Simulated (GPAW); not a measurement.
**Near-edge structure at the Zn K edge of Ba2ZnN2 (I4/mmm)**

Aim: the near-edge shape at the Zn K edge of Ba2ZnN2 (I4/mmm), and what the core hole does to it.

Program: GPAW 26.7.0. Level of theory: X-ray absorption from dipole matrix elements to empty bands, plane-wave PAW LDA. Results are calculated unless marked as measured.

## 1. Set-up

Symmetry: I4/mmm, No. 139, tetragonal system. The conventional cell has a = 4.152 Å, b = 4.152 Å, c = 13.055 Å, α = 90.00°, β = 90.00°, γ = 90.00°. Nearest to Ba lie 5 N at 2.65 to 2.94 Å. Zn has 2 N at 1.84 Å nearest. Nearest to N lie 1 Zn at 1.84 Å and 5 Ba at 2.65 to 2.94 Å. Farther neighbours and most contacts between anions are not listed.

Coordinates:

```cif
data_structure
_symmetry_space_group_name_H-M 'I4/mmm'
_symmetry_Int_Tables_number 139
_cell_length_a 4.1520
_cell_length_b 4.1520
_cell_length_c 13.0550
_cell_angle_alpha 90.000
_cell_angle_beta 90.000
_cell_angle_gamma 90.000
_cell_volume 225.06
loop_
_atom_site_label
_atom_site_type_symbol
_atom_site_symmetry_multiplicity
_atom_site_Wyckoff_symbol
_atom_site_fract_x
_atom_site_fract_y
_atom_site_fract_z
_atom_site_occupancy
Ba1 Ba 4 e 0.50000 0.50000 0.15570 1
Zn1 Zn 2 a 0.00000 0.00000 0.00000 1
N1 N 4 e 0.50000 0.50000 0.35890 1
```

## 2. Ground state of the crystal

The ground state comes first: it tells whether the system has a gap, which decides how the excited electron is treated.

File scf.py:

```python
import numpy as np
from ase import Atoms
from ase.parallel import parprint, paropen
from gpaw import GPAW, PW, FermiDirac, Mixer, MixerDif, setup_paths
from gpaw.test import gen
setup_paths.insert(0, '.')
gen('Zn', name='nch1s', xcname='LDA', corehole=(1, 0, 0), write_xml=True)
from gpaw.mpi import world
world.barrier()

atoms = Atoms('Ba2ZnN2',
    cell=[[-2.076, 2.076, 6.5275],
     [2.076, -2.076, 6.5275],
     [2.076, 2.076, -6.5275]],
    scaled_positions=[[0.6557, 0.6557, 0],
     [0.3443, 0.3443, 0],
     [0, 0, 0],
     [0.8589, 0.8589, 0],
     [0.1411, 0.1411, 0]],
    pbc=True)
atoms.calc = calc = GPAW(legacy_gpaw=True, mode=PW(500), xc='LDA', setups={2: 'nch1s'},
    kpts={'size': (8, 8, 8), 'gamma': True}, occupations=FermiDirac(0.05),
    charge=0, mixer=Mixer(0.1, 5, 50), maxiter=150,
    convergence={'density': 0.0001}, txt='scf.txt')
energy = atoms.get_potential_energy() + calc.get_reference_energy()
ef = calc.get_fermi_level()
out = dict(energy=energy, fermi=ef, forces=atoms.get_forces().tolist())
parprint(f'all-electron energy {energy:.4f} eV, Fermi level {ef:.4f} eV')
ev = np.array([[calc.get_eigenvalues(k, s) for k in range(len(calc.get_ibz_k_points()))] for s in range(calc.get_number_of_spins())])
out['homo'], out['lumo'], out['counts'] = ev[ev < ef].max(), ev[ev > ef].min(), sorted(set((ev < ef).sum((0, 2)).tolist()))
out['filled'] = (ev[:, 0] < ef).sum(1).tolist()
import json
with paropen('out.json', 'w') as f:
    json.dump(out, f)
```

Command:

```
$ OMP_NUM_THREADS=1 mpirun -n 4 gpaw python scf.py
```

Numbers of over 12 decimals in the logs are rounded to 6 here.

Output:

```text
Input parameters:
  convergence: {density: 0.0001}
  kpts: {gamma: True,
         size: (8, 8, 8)}
  maxiter: 150
  mixer: {backend: pulay,
          beta: 0.1,
          method: separate,
          nmaxold: 5,
          weight: 50}
  mode: {ecut: 500.0,
         name: pw}
  occupations: {fixmagmom: False,
                name: fermi-dirac,
                width: 0.05}
  setups: {2: nch1s}

Initialize ...

[... PAW data sets ...]

Reference energy: -493945.197696  # eV

Spin-paired calculation

[... convergence settings ...]
Symmetries present (total): 16
  [... symmetry matrices ...]

512 k-points: 8 x 8 x 8 Monkhorst-Pack grid + [1/16,1/16,1/16]
59 k-points in the irreducible part of the Brillouin zone
       k-points in crystal coordinates                weights
   0:     0.00000000    0.00000000    0.00000000          1/512
   1:     0.12500000   -0.12500000    0.00000000          4/512
   2:     0.12500000   -0.12500000    0.12500000          4/512
   3:     0.12500000    0.00000000    0.00000000          8/512
   4:     0.12500000    0.12500000   -0.12500000          2/512
   5:     0.25000000   -0.25000000    0.00000000          4/512
   6:     0.25000000   -0.25000000    0.12500000          8/512
   7:     0.25000000   -0.25000000    0.25000000          4/512
   8:     0.25000000   -0.12500000    0.00000000         16/512
   9:     0.25000000   -0.12500000    0.12500000          8/512
          ...
  58:     0.50000000    0.50000000    0.50000000          1/512

Wave functions: Plane wave expansion
  Cutoff energy: 500.000 eV
  Number of coefficients (min, max): 2832, 2884
  Pulay-stress correction: 0.000000 eV/Ang^3 (de/decut=0.000000)
  Using FFTW library
  Wavefunction extrapolation:
    Improved wavefunction reuse through dual PAW basis

Occupation numbers: Fermi-Dirac:
  width: 0.0500  # eV

Eigensolver
   Davidson(niter=2)

Densities:
  Coarse grid: 40*40*40 grid
  Fine grid: 80*80*80 grid
  Total Charge: 0.000000

Density mixing:
  Method: separate
  Backend: pulay
  Linear mixing parameter: 0.1
  old densities: 5
  Width of damping distribution: 1.1
  Damping of long wavelength oscillations: 50

[... Hamiltonian set-up ...]
Number of atoms: 5
Number of atomic orbitals: 27
Number of bands in calculation: 27
Number of valence electrons: 42
Bands to converge: occupied

... initialized

Initializing position-dependent things.

Density initialized from atomic densities
Creating initial wave functions:
  27 bands from LCAO basis set

       N

       Ba

       Ba

       N

       Zn

Atomic positions and initial magnetic moments

Positions:
   0 Ba    -0.000000    0.000000    8.560163    ( 0.0000,  0.0000,  0.0000)
   1 Ba    -0.000000    0.000000    4.494836    ( 0.0000,  0.0000,  0.0000)
   2 Zn     0.000000    0.000000    0.000000    ( 0.0000,  0.0000,  0.0000)
   3 N     -0.000000    0.000000   11.212939    ( 0.0000,  0.0000,  0.0000)
   4 N      0.000000   -0.000000    1.842061    ( 0.0000,  0.0000,  0.0000)

Unit cell:
           periodic     x           y           z      points  spacing
  1. axis:    yes   -2.076000    2.076000    6.527500    40     0.0989
  2. axis:    yes    2.076000   -2.076000    6.527500    40     0.0989
  3. axis:    yes    2.076000    2.076000   -6.527500    40     0.0734

  Lengths:   7.157360   7.157360   7.157360
  Angles:  146.277974 146.277974  48.434063

Effective grid spacing dv^(1/3) = 0.1207

iter:   1   -31.076607
iter:   2   -27.987290   -0.58  -0.87
iter:   3   -26.346194   -0.68  -1.03
iter:   4   -26.219728   -1.61  -1.31
iter:   5   -26.135628   -1.65  -1.50
iter:   6   -26.154723   -1.92  -2.08
iter:   7   -26.136267c  -2.83  -2.11
iter:   8   -26.136123c  -3.04  -2.35
iter:   9   -26.134811c  -3.69  -2.65
iter:  10   -26.135255c  -3.77  -2.76
iter:  11   -26.134681c  -4.28  -2.86
iter:  12   -26.134672c  -4.83  -3.24
iter:  13   -26.134681c  -5.21  -3.42
iter:  14   -26.134658c  -5.21  -3.58
iter:  15   -26.134654c  -5.82  -3.85
iter:  16   -26.134652c  -6.56  -3.98
iter:  17   -26.134652c  -6.85  -4.18c
iter:  18   -26.134652c  -7.00  -4.32c
iter:  19   -26.134653c  -6.84  -4.36c
iter:  20   -26.134652c  -7.60c -4.39c

Converged after 20 iterations.

Dipole moment: (0.000000, -0.000000, -0.000000) |e|*Ang

Energy contributions relative to reference atoms: (reference = -493945.197696)

Kinetic:         +6.377519
Potential:       -0.466874
External:        +0.000000
XC:             -31.731553
Entropy (-ST):   -0.000239
Local:           -0.313625
SIC:             +0.000000
--------------------------
Free energy:    -26.134772
Extrapolated:   -26.134652

Showing only first 2 kpts
 Kpt  Band  Eigenvalues  Occupancy
  0    19      6.62614    1.97969
  0    20      6.62614    1.97969
  0    21      7.35331    0.00009
  0    22     10.15030    0.00000

  1    19      5.98372    2.00000
  1    20      6.44892    1.99941
  1    21      7.54583    0.00000
  1    22      8.52177    0.00000

Fermi level: 6.85512

Gap: 0.416 eV
Transition (v -> c):
  (s=0, k=0, n=20, [0.00, 0.00, 0.00]) -> (s=0, k=54, n=21, [0.50, 0.50, 0.00])
Direct/indirect transitions are different
Direct gap: 0.495 eV
Transition at: (s=0, k=54, n=20, [0.50, 0.50, 0.00])

Forces in eV/Ang:
  0 Ba    0.00000    0.00000    0.07694
  1 Ba    0.00000    0.00000   -0.07694
  2 Zn    0.00000    0.00000    0.00000
  3 N     0.00000    0.00000    0.57337
  4 N     0.00000    0.00000   -0.57337
Scalar-relativistic atomic LDA calculation for Zn (Zinc, Z=30)
Core hole in 1s state (1s occupation: 2.0)
600 radial gridpoints.
|------------------------------------------------|
|------------------------------------------------|
[... the atom generator's iteration count ...]

Energy contributions:
-------------------------
Kinetic:    +1820.136505
XC:           -68.759408
Potential:  -3544.299429
-------------------------
Total:      -1792.922333

state      eigenvalue         ekin         rmax
-----------------------------------------------
1s^2.0 :  -349.206168   449.580746        0.033
2s^2.0 :   -42.473795    85.129008        0.190
2p^6.0 :   -36.877768    83.147768        0.152
3s^2.0 :    -4.724967    18.930386        0.589
3p^6.0 :    -3.060180    16.736648        0.592
3d^10.0:    -0.383140    11.061255        0.564
4s^2.0 :    -0.228494     1.468588        2.078
4p^0.0 :    -0.045217     0.573191        3.031
-----------------------------------------------
(units: Bohr and Hartree)

Generating PAW setup
Kinetic energy of the core from tauc = 1724.019189
Cutoffs:
rc(s)=2.430
rc(p)=2.400
rc(d)=2.230
rc(vbar)=2.260
rc(comp)=2.200
rc(nct)=2.430

Kinetic energy of the core states: 1706.586777
Charge: 0.0
Core electrons: 18.0
Valence electrons: 12.0
Pseudo-core charge: 0.107007
Shape function alpha=2.066
Pseudo-electron charge 3.914685
state    eigenvalue         norm
--------------------------------
4s(2) :    -0.228494     1.130383
*s    :     0.771506
4p(0) :    -0.045217     1.008310
*p    :     0.954783
3d(10):    -0.383140     0.154691
*d    :     0.616860
--------------------------------

Diagonalizing with gridspacing h=0.050

state   all-electron     PAW
-------------------------------
4s:      -0.228494    -0.228671
4p:      -0.045217    -0.045275
3d:      -0.383140    -0.383726
*f:                    0.072913
-------------------------------
all-electron energy -493971.3323 eV, Fermi level 6.8551 eV
```

The job ended after 65 s (4 MPI ranks of Arm Neoverse V2, shared host; peak memory 0.26 GiB).

The mesh shows a gap of 0.42 eV, so the hole is first treated in a charged cell, without the excited electron.

## 3. Spectrum without a core hole, Zn atom 3

Without a hole the spectrum is the empty density of states of the right symmetry on the absorber, weighted by matrix elements. It needs only the small cell and serves as the baseline. The data set with a hole of occupation 0 only carries the core orbital.

The absorber has 2 N at 1.84 Å (linear, site symmetry 4/mmm).

File xas.py:

```python
import numpy as np
from ase import Atoms
from ase.parallel import parprint, paropen
from gpaw import GPAW, PW, FermiDirac, Mixer, MixerDif, setup_paths
from gpaw.test import gen
setup_paths.insert(0, '.')
gen('Zn', name='nch1s', xcname='LDA', corehole=(1, 0, 0), write_xml=True)
from gpaw.mpi import world
world.barrier()

atoms = Atoms('Ba2ZnN2',
    cell=[[-2.076, 2.076, 6.5275],
     [2.076, -2.076, 6.5275],
     [2.076, 2.076, -6.5275]],
    scaled_positions=[[0.6557, 0.6557, 0],
     [0.3443, 0.3443, 0],
     [0, 0, 0],
     [0.8589, 0.8589, 0],
     [0.1411, 0.1411, 0]],
    pbc=True)
atoms.calc = calc = GPAW(legacy_gpaw=True, mode=PW(500), xc='LDA', setups={2: 'nch1s'},
    kpts={'size': (8, 8, 8), 'gamma': True}, occupations=FermiDirac(0.02),
    charge=0, mixer=Mixer(0.1, 5, 50), maxiter=150,
    convergence={'density': 0.0001}, txt='scf.txt')
energy = atoms.get_potential_energy() + calc.get_reference_energy()
ef = calc.get_fermi_level()
out = dict(energy=energy, fermi=ef, forces=atoms.get_forces().tolist())
parprint(f'all-electron energy {energy:.4f} eV, Fermi level {ef:.4f} eV')
ev = np.array([[calc.get_eigenvalues(k, s) for k in range(len(calc.get_ibz_k_points()))] for s in range(calc.get_number_of_spins())])
out['homo'], out['lumo'], out['counts'] = ev[ev < ef].max(), ev[ev > ef].min(), sorted(set((ev < ef).sum((0, 2)).tolist()))
out['filled'] = (ev[:, 0] < ef).sum(1).tolist()

from ase.units import Ha
from gpaw.xas import dipole_matrix_elements
nb = int(calc.get_number_of_electrons() / 2) + 70
top, nb = nb, nb + 8 + nb // 12
nscf = calc.fixed_density(kpts={'size': (6, 6, 6), 'gamma': True}, nbands=nb,
    convergence={'bands': top, 'eigenstates': 1e-5}, maxiter=60, txt='nscf.txt')
cell = atoms.cell.array
ops = [cell.T @ U.T @ np.linalg.inv(cell.T) for U in nscf.wfs.kd.symmetry.op_scc]
filled = [21]  # bands filled in the ground state, by spin
E = np.arange(-25, 34, 0.1)
fwhm = np.interp(E, [4, 25], [1.67, 3.5])
Y, X, zero, highest = 0, 0, 1e9, 1e9
for spin in range(nscf.get_number_of_spins()):
    wfs = nscf.wfs
    A = dipole_matrix_elements(wfs.setups[2])
    eps = np.zeros((wfs.kd.nibzkpts, nb))
    d = np.zeros((3, A.shape[1], wfs.kd.nibzkpts, nb), complex)
    for kpt in wfs.kpt_u:
        if kpt.s == spin and 2 in kpt.P_ani:
            eps[kpt.k] = kpt.eps_n * Ha
            d[:, :, kpt.k] = (kpt.weight * wfs.nspins / 2) ** 0.5 * np.inner(A, kpt.P_ani[2])
    world.sum(eps)
    world.sum(d)
    T = np.einsum('amkn,bmkn->abkn', d, d.conj()).real
    T = sum(np.einsum('ai,ijkn,bj->abkn', R, T, R) for R in ops) / len(ops)
    empty = np.ones_like(eps, bool) & (np.arange(nb) >= filled[spin])
    zero, highest = min(zero, eps[empty].min()), min(highest, eps[:, top - 1].min())
    lines = [(eps, T, empty)] if spin == 0 else lines + [(eps, T, empty)]
for eps, T, empty in lines:
    f = np.einsum('aakn->akn', T).reshape(3, -1)
    x = eps.ravel() - zero
    w = np.interp(x, E, fwhm) / 2.35482
    g = np.exp(-0.5 * ((E[:, None] - x) / w) ** 2) / (w * (2 * np.pi) ** 0.5)
    Y = Y + (f * empty.ravel()) @ g.T
    X = X + (f * ~empty.ravel()) @ g.T
out.update(E=E.round(2).tolist(), xas=Y.tolist(), xes=X.tolist(), zero=zero, valid=highest - zero, nk=len(eps), nb=nb)
for i in range(0, len(E), 10):
    parprint(f'{E[i]:7.2f}', *(f'{v:10.3e}' for v in Y[:, i]))
import json
with paropen('out.json', 'w') as f:
    json.dump(out, f)
```

Command:

```
$ OMP_NUM_THREADS=1 mpirun -n 4 gpaw python xas.py
```

Output:

```text
Input parameters:
  convergence: {density: 0.0001}
  kpts: {gamma: True,
         size: (8, 8, 8)}
  maxiter: 150
  mixer: {backend: pulay,
          beta: 0.1,
          method: separate,
          nmaxold: 5,
          weight: 50}
  mode: {ecut: 500.0,
         name: pw}
  occupations: {fixmagmom: False,
                name: fermi-dirac,
                width: 0.02}
  setups: {2: nch1s}

Initialize ...

[...]
*d    :     0.616860
--------------------------------

Diagonalizing with gridspacing h=0.050

state   all-electron     PAW
-------------------------------
4s:      -0.228494    -0.228671
4p:      -0.045217    -0.045275
3d:      -0.383140    -0.383726
*f:                    0.072913
-------------------------------
all-electron energy -493971.3324 eV, Fermi level 6.8404 eV
[...]
32.00  1.692e-07  1.692e-07  1.930e-07
  33.00  1.729e-07  1.729e-07  2.051e-07
[key lines of the parts left out:]
Converged after 20 iterations.
Dipole moment: (0.000000, -0.000000, -0.000000) |e|*Ang
Free energy:    -26.134735
Fermi level: 6.84036
```

Wall time 2.1 min (4 MPI ranks); peak memory 0.39 GiB; 8.3 min of CPU time.

The Zn K spectrum, Zn atom 3, no core hole (energy from the lowest empty level; intensity scaled to a mean of 1 over the first 20 eV; polarised curves are means over the symmetry-equivalent atoms):

```csv
E (eV),isotropic,ε ⊥ c,ε ∥ c
-2.0,0.00,0.00,0.00
-1.5,0.00,0.01,0.00
-1.0,0.02,0.03,0.00
-0.5,0.08,0.12,0.00
0.0,0.20,0.30,0.02
0.5,0.37,0.54,0.03
1.0,0.50,0.72,0.05
1.5,0.53,0.76,0.07
2.0,0.51,0.73,0.08
2.5,0.47,0.66,0.10
3.0,0.42,0.58,0.11
3.5,0.39,0.53,0.11
4.0,0.38,0.53,0.10
4.5,0.45,0.62,0.09
5.0,0.61,0.86,0.10
5.5,0.89,1.28,0.11
6.0,1.21,1.74,0.14
6.5,1.40,2.01,0.18
7.0,1.42,2.02,0.22
7.5,1.36,1.92,0.25
8.0,1.28,1.81,0.23
8.5,1.16,1.65,0.18
9.0,1.01,1.45,0.13
9.5,0.86,1.25,0.09
10.0,0.78,1.12,0.09
10.5,0.75,1.07,0.11
11.0,0.76,1.05,0.16
11.5,0.77,1.04,0.23
12.0,0.80,1.03,0.34
12.5,0.85,1.02,0.49
13.0,0.93,1.04,0.70
13.5,1.05,1.08,0.97
14.0,1.19,1.15,1.28
14.5,1.34,1.22,1.56
15.0,1.43,1.27,1.77
15.5,1.46,1.26,1.87
16.0,1.45,1.23,1.91
16.5,1.43,1.19,1.93
17.0,1.43,1.16,1.96
17.5,1.44,1.14,2.03
18.0,1.45,1.12,2.13
18.5,1.48,1.09,2.25
19.0,1.51,1.07,2.37
19.5,1.54,1.08,2.47
20.0,1.58,1.12,2.50
20.5,1.60,1.17,2.46
21.0,1.59,1.22,2.35
21.5,1.57,1.25,2.21
22.0,1.53,1.26,2.06
22.5,1.48,1.25,1.94
23.0,1.42,1.20,1.85
23.5,1.35,1.13,1.80
24.0,1.28,1.04,1.75
24.5,1.20,0.95,1.70
25.0,1.13,0.88,1.62
25.5,1.05,0.82,1.51
26.0,0.98,0.79,1.38
26.5,0.93,0.77,1.24
27.0,0.88,0.77,1.12
27.5,0.87,0.78,1.04
28.0,0.87,0.81,1.00
28.5,0.90,0.86,1.00
29.0,0.95,0.92,1.02
29.5,1.01,0.99,1.06
30.0,1.07,1.05,1.12
30.5,1.13,1.11,1.17
31.0,1.17,1.14,1.23
31.5,1.21,1.17,1.29
```

Main maxima below 30 eV (height): 1.6 eV (0.53), 6.8 eV (1.43), 15.6 eV (1.47) and 20.8 eV (1.60). A K edge sees empty p states on the absorber.

The same matrix elements for filled bands give the Zn K emission of Zn atom 3 (ground-state approximation; energy from the lowest empty level, largest value 1):

```csv
E (eV),emission
-24.00,0.00
-23.25,0.00
-22.50,0.00
-21.75,0.00
-21.00,0.00
-20.25,0.00
-19.50,0.00
-18.75,0.00
-18.00,0.00
-17.25,0.00
-16.50,0.00
-15.75,0.00
-15.00,0.02
-14.25,0.06
-13.50,0.08
-12.75,0.07
-12.00,0.13
-11.25,0.16
-10.50,0.08
-9.75,0.01
-9.00,0.00
-8.25,0.00
-7.50,0.00
-6.75,0.00
-6.00,0.00
-5.25,0.00
-4.50,0.02
-3.75,0.13
-3.00,0.53
-2.25,0.98
-1.50,0.75
-0.75,0.24
0.00,0.03
0.75,0.00
1.50,0.00
2.25,0.00
3.00,0.00
```

Emission maxima: -11.4 eV (0.16) and -2.0 eV (1.00).

## 4. Reference energy of the supercell

The photon energy needs a difference of total energies, so the cell and mesh of the coming hole run are first run without a hole.

Edit scf.py of step 2 so:

```diff
@@ -10,14 +10,29 @@
 
-atoms = Atoms('Ba2ZnN2',
-    cell=[[-2.076, 2.076, 6.5275],
-     [2.076, -2.076, 6.5275],
-     [2.076, 2.076, -6.5275]],
-    scaled_positions=[[0.6557, 0.6557, 0],
-     [0.3443, 0.3443, 0],
+atoms = Atoms('Ba8Zn4N8',
+    cell=[[2.076, -2.076, -6.5275],
+     [0, -8.304, 0],
+     [-8.304, 0, 0]],
+    scaled_positions=[[0.6886, 0.32785, 0.67215],
+     [0.6886, 0.82785, 0.67215],
+     [0.6886, 0.32785, 0.17215],
+     [0.6886, 0.82785, 0.17215],
+     [0.3114, 0.17215, 0.82785],
+     [0.3114, 0.67215, 0.82785],
+     [0.3114, 0.17215, 0.32785],
+     [0.3114, 0.67215, 0.32785],
      [0, 0, 0],
-     [0.8589, 0.8589, 0],
-     [0.1411, 0.1411, 0]],
+     [0, 0.5, 0],
+     [0, 0, 0.5],
+     [0, 0.5, 0.5],
+     [0.2822, 0.42945, 0.57055],
+     [0.2822, 0.92945, 0.57055],
+     [0.2822, 0.42945, 0.07055],
+     [0.2822, 0.92945, 0.07055],
+     [0.7178, 0.07055, 0.92945],
+     [0.7178, 0.57055, 0.92945],
+     [0.7178, 0.07055, 0.42945],
+     [0.7178, 0.57055, 0.42945]],
     pbc=True)
-atoms.calc = calc = GPAW(legacy_gpaw=True, mode=PW(500), xc='LDA', setups={2: 'nch1s'},
-    kpts={'size': (8, 8, 8), 'gamma': True}, occupations=FermiDirac(0.05),
+atoms.calc = calc = GPAW(legacy_gpaw=True, mode=PW(500), xc='LDA', setups={8: 'nch1s'},
+    kpts={'size': (3, 3, 3), 'gamma': True}, occupations=FermiDirac(0.02),
     charge=0, mixer=Mixer(0.1, 5, 50), maxiter=150,
```

Command:

```
$ OMP_NUM_THREADS=1 mpirun -n 4 gpaw python scf.py
```

Output:

```text
Input parameters:
  convergence: {density: 0.0001}
  kpts: {gamma: True,
         size: (3, 3, 3)}
  maxiter: 150
  mixer: {backend: pulay,
          beta: 0.1,
          method: separate,
          nmaxold: 5,
          weight: 50}
  mode: {ecut: 500.0,
         name: pw}
  occupations: {fixmagmom: False,
                name: fermi-dirac,
                width: 0.02}
  setups: {8: nch1s}

Initialize ...

[...]
*s    :     0.771506
4p(0) :    -0.045217     1.008310
*p    :     0.954783
3d(10):    -0.383140     0.154691
*d    :     0.616860
--------------------------------

Diagonalizing with gridspacing h=0.050

state   all-electron     PAW
-------------------------------
4s:      -0.228494    -0.228671
4p:      -0.045217    -0.045275
3d:      -0.383140    -0.383726
*f:                    0.072913
-------------------------------
all-electron energy -1975885.3249 eV, Fermi level 6.8418 eV
[key lines of the parts left out:]
Converged after 21 iterations.
Dipole moment: (0.000000, 0.000000, 0.000000) |e|*Ang
Free energy:   -104.534149
Fermi level: 6.84177
```

Wall time 2.1 min (4 MPI ranks); peak memory 0.39 GiB; 8.2 min of CPU time.

Reference energy: -1975885.325 eV with the cores included.

(Continued in part 2 of 3.)

[Banner, clock and machine lines of the logs are left out without a mark of their own.]

[Logs are printed without paths, hosts, clocks, repeated set-up lines and the standing remarks that a program may print on its own settings, such as how far it seeks lower states.]

[Hosts, paths, dates, database ids (printed as entryN), source tags and the programs' standing remarks are cut or masked in the printed files.]

[Lists of maxima count a maximum above −3 eV only where it reaches 4 % of the highest in the window and stands out from its surroundings by 2 % of it (1.5 % where it reaches 55 %); shoulders and weaker maxima are passed over, and of the rest the first, up to two pre-edge ones and the few strongest are named.]
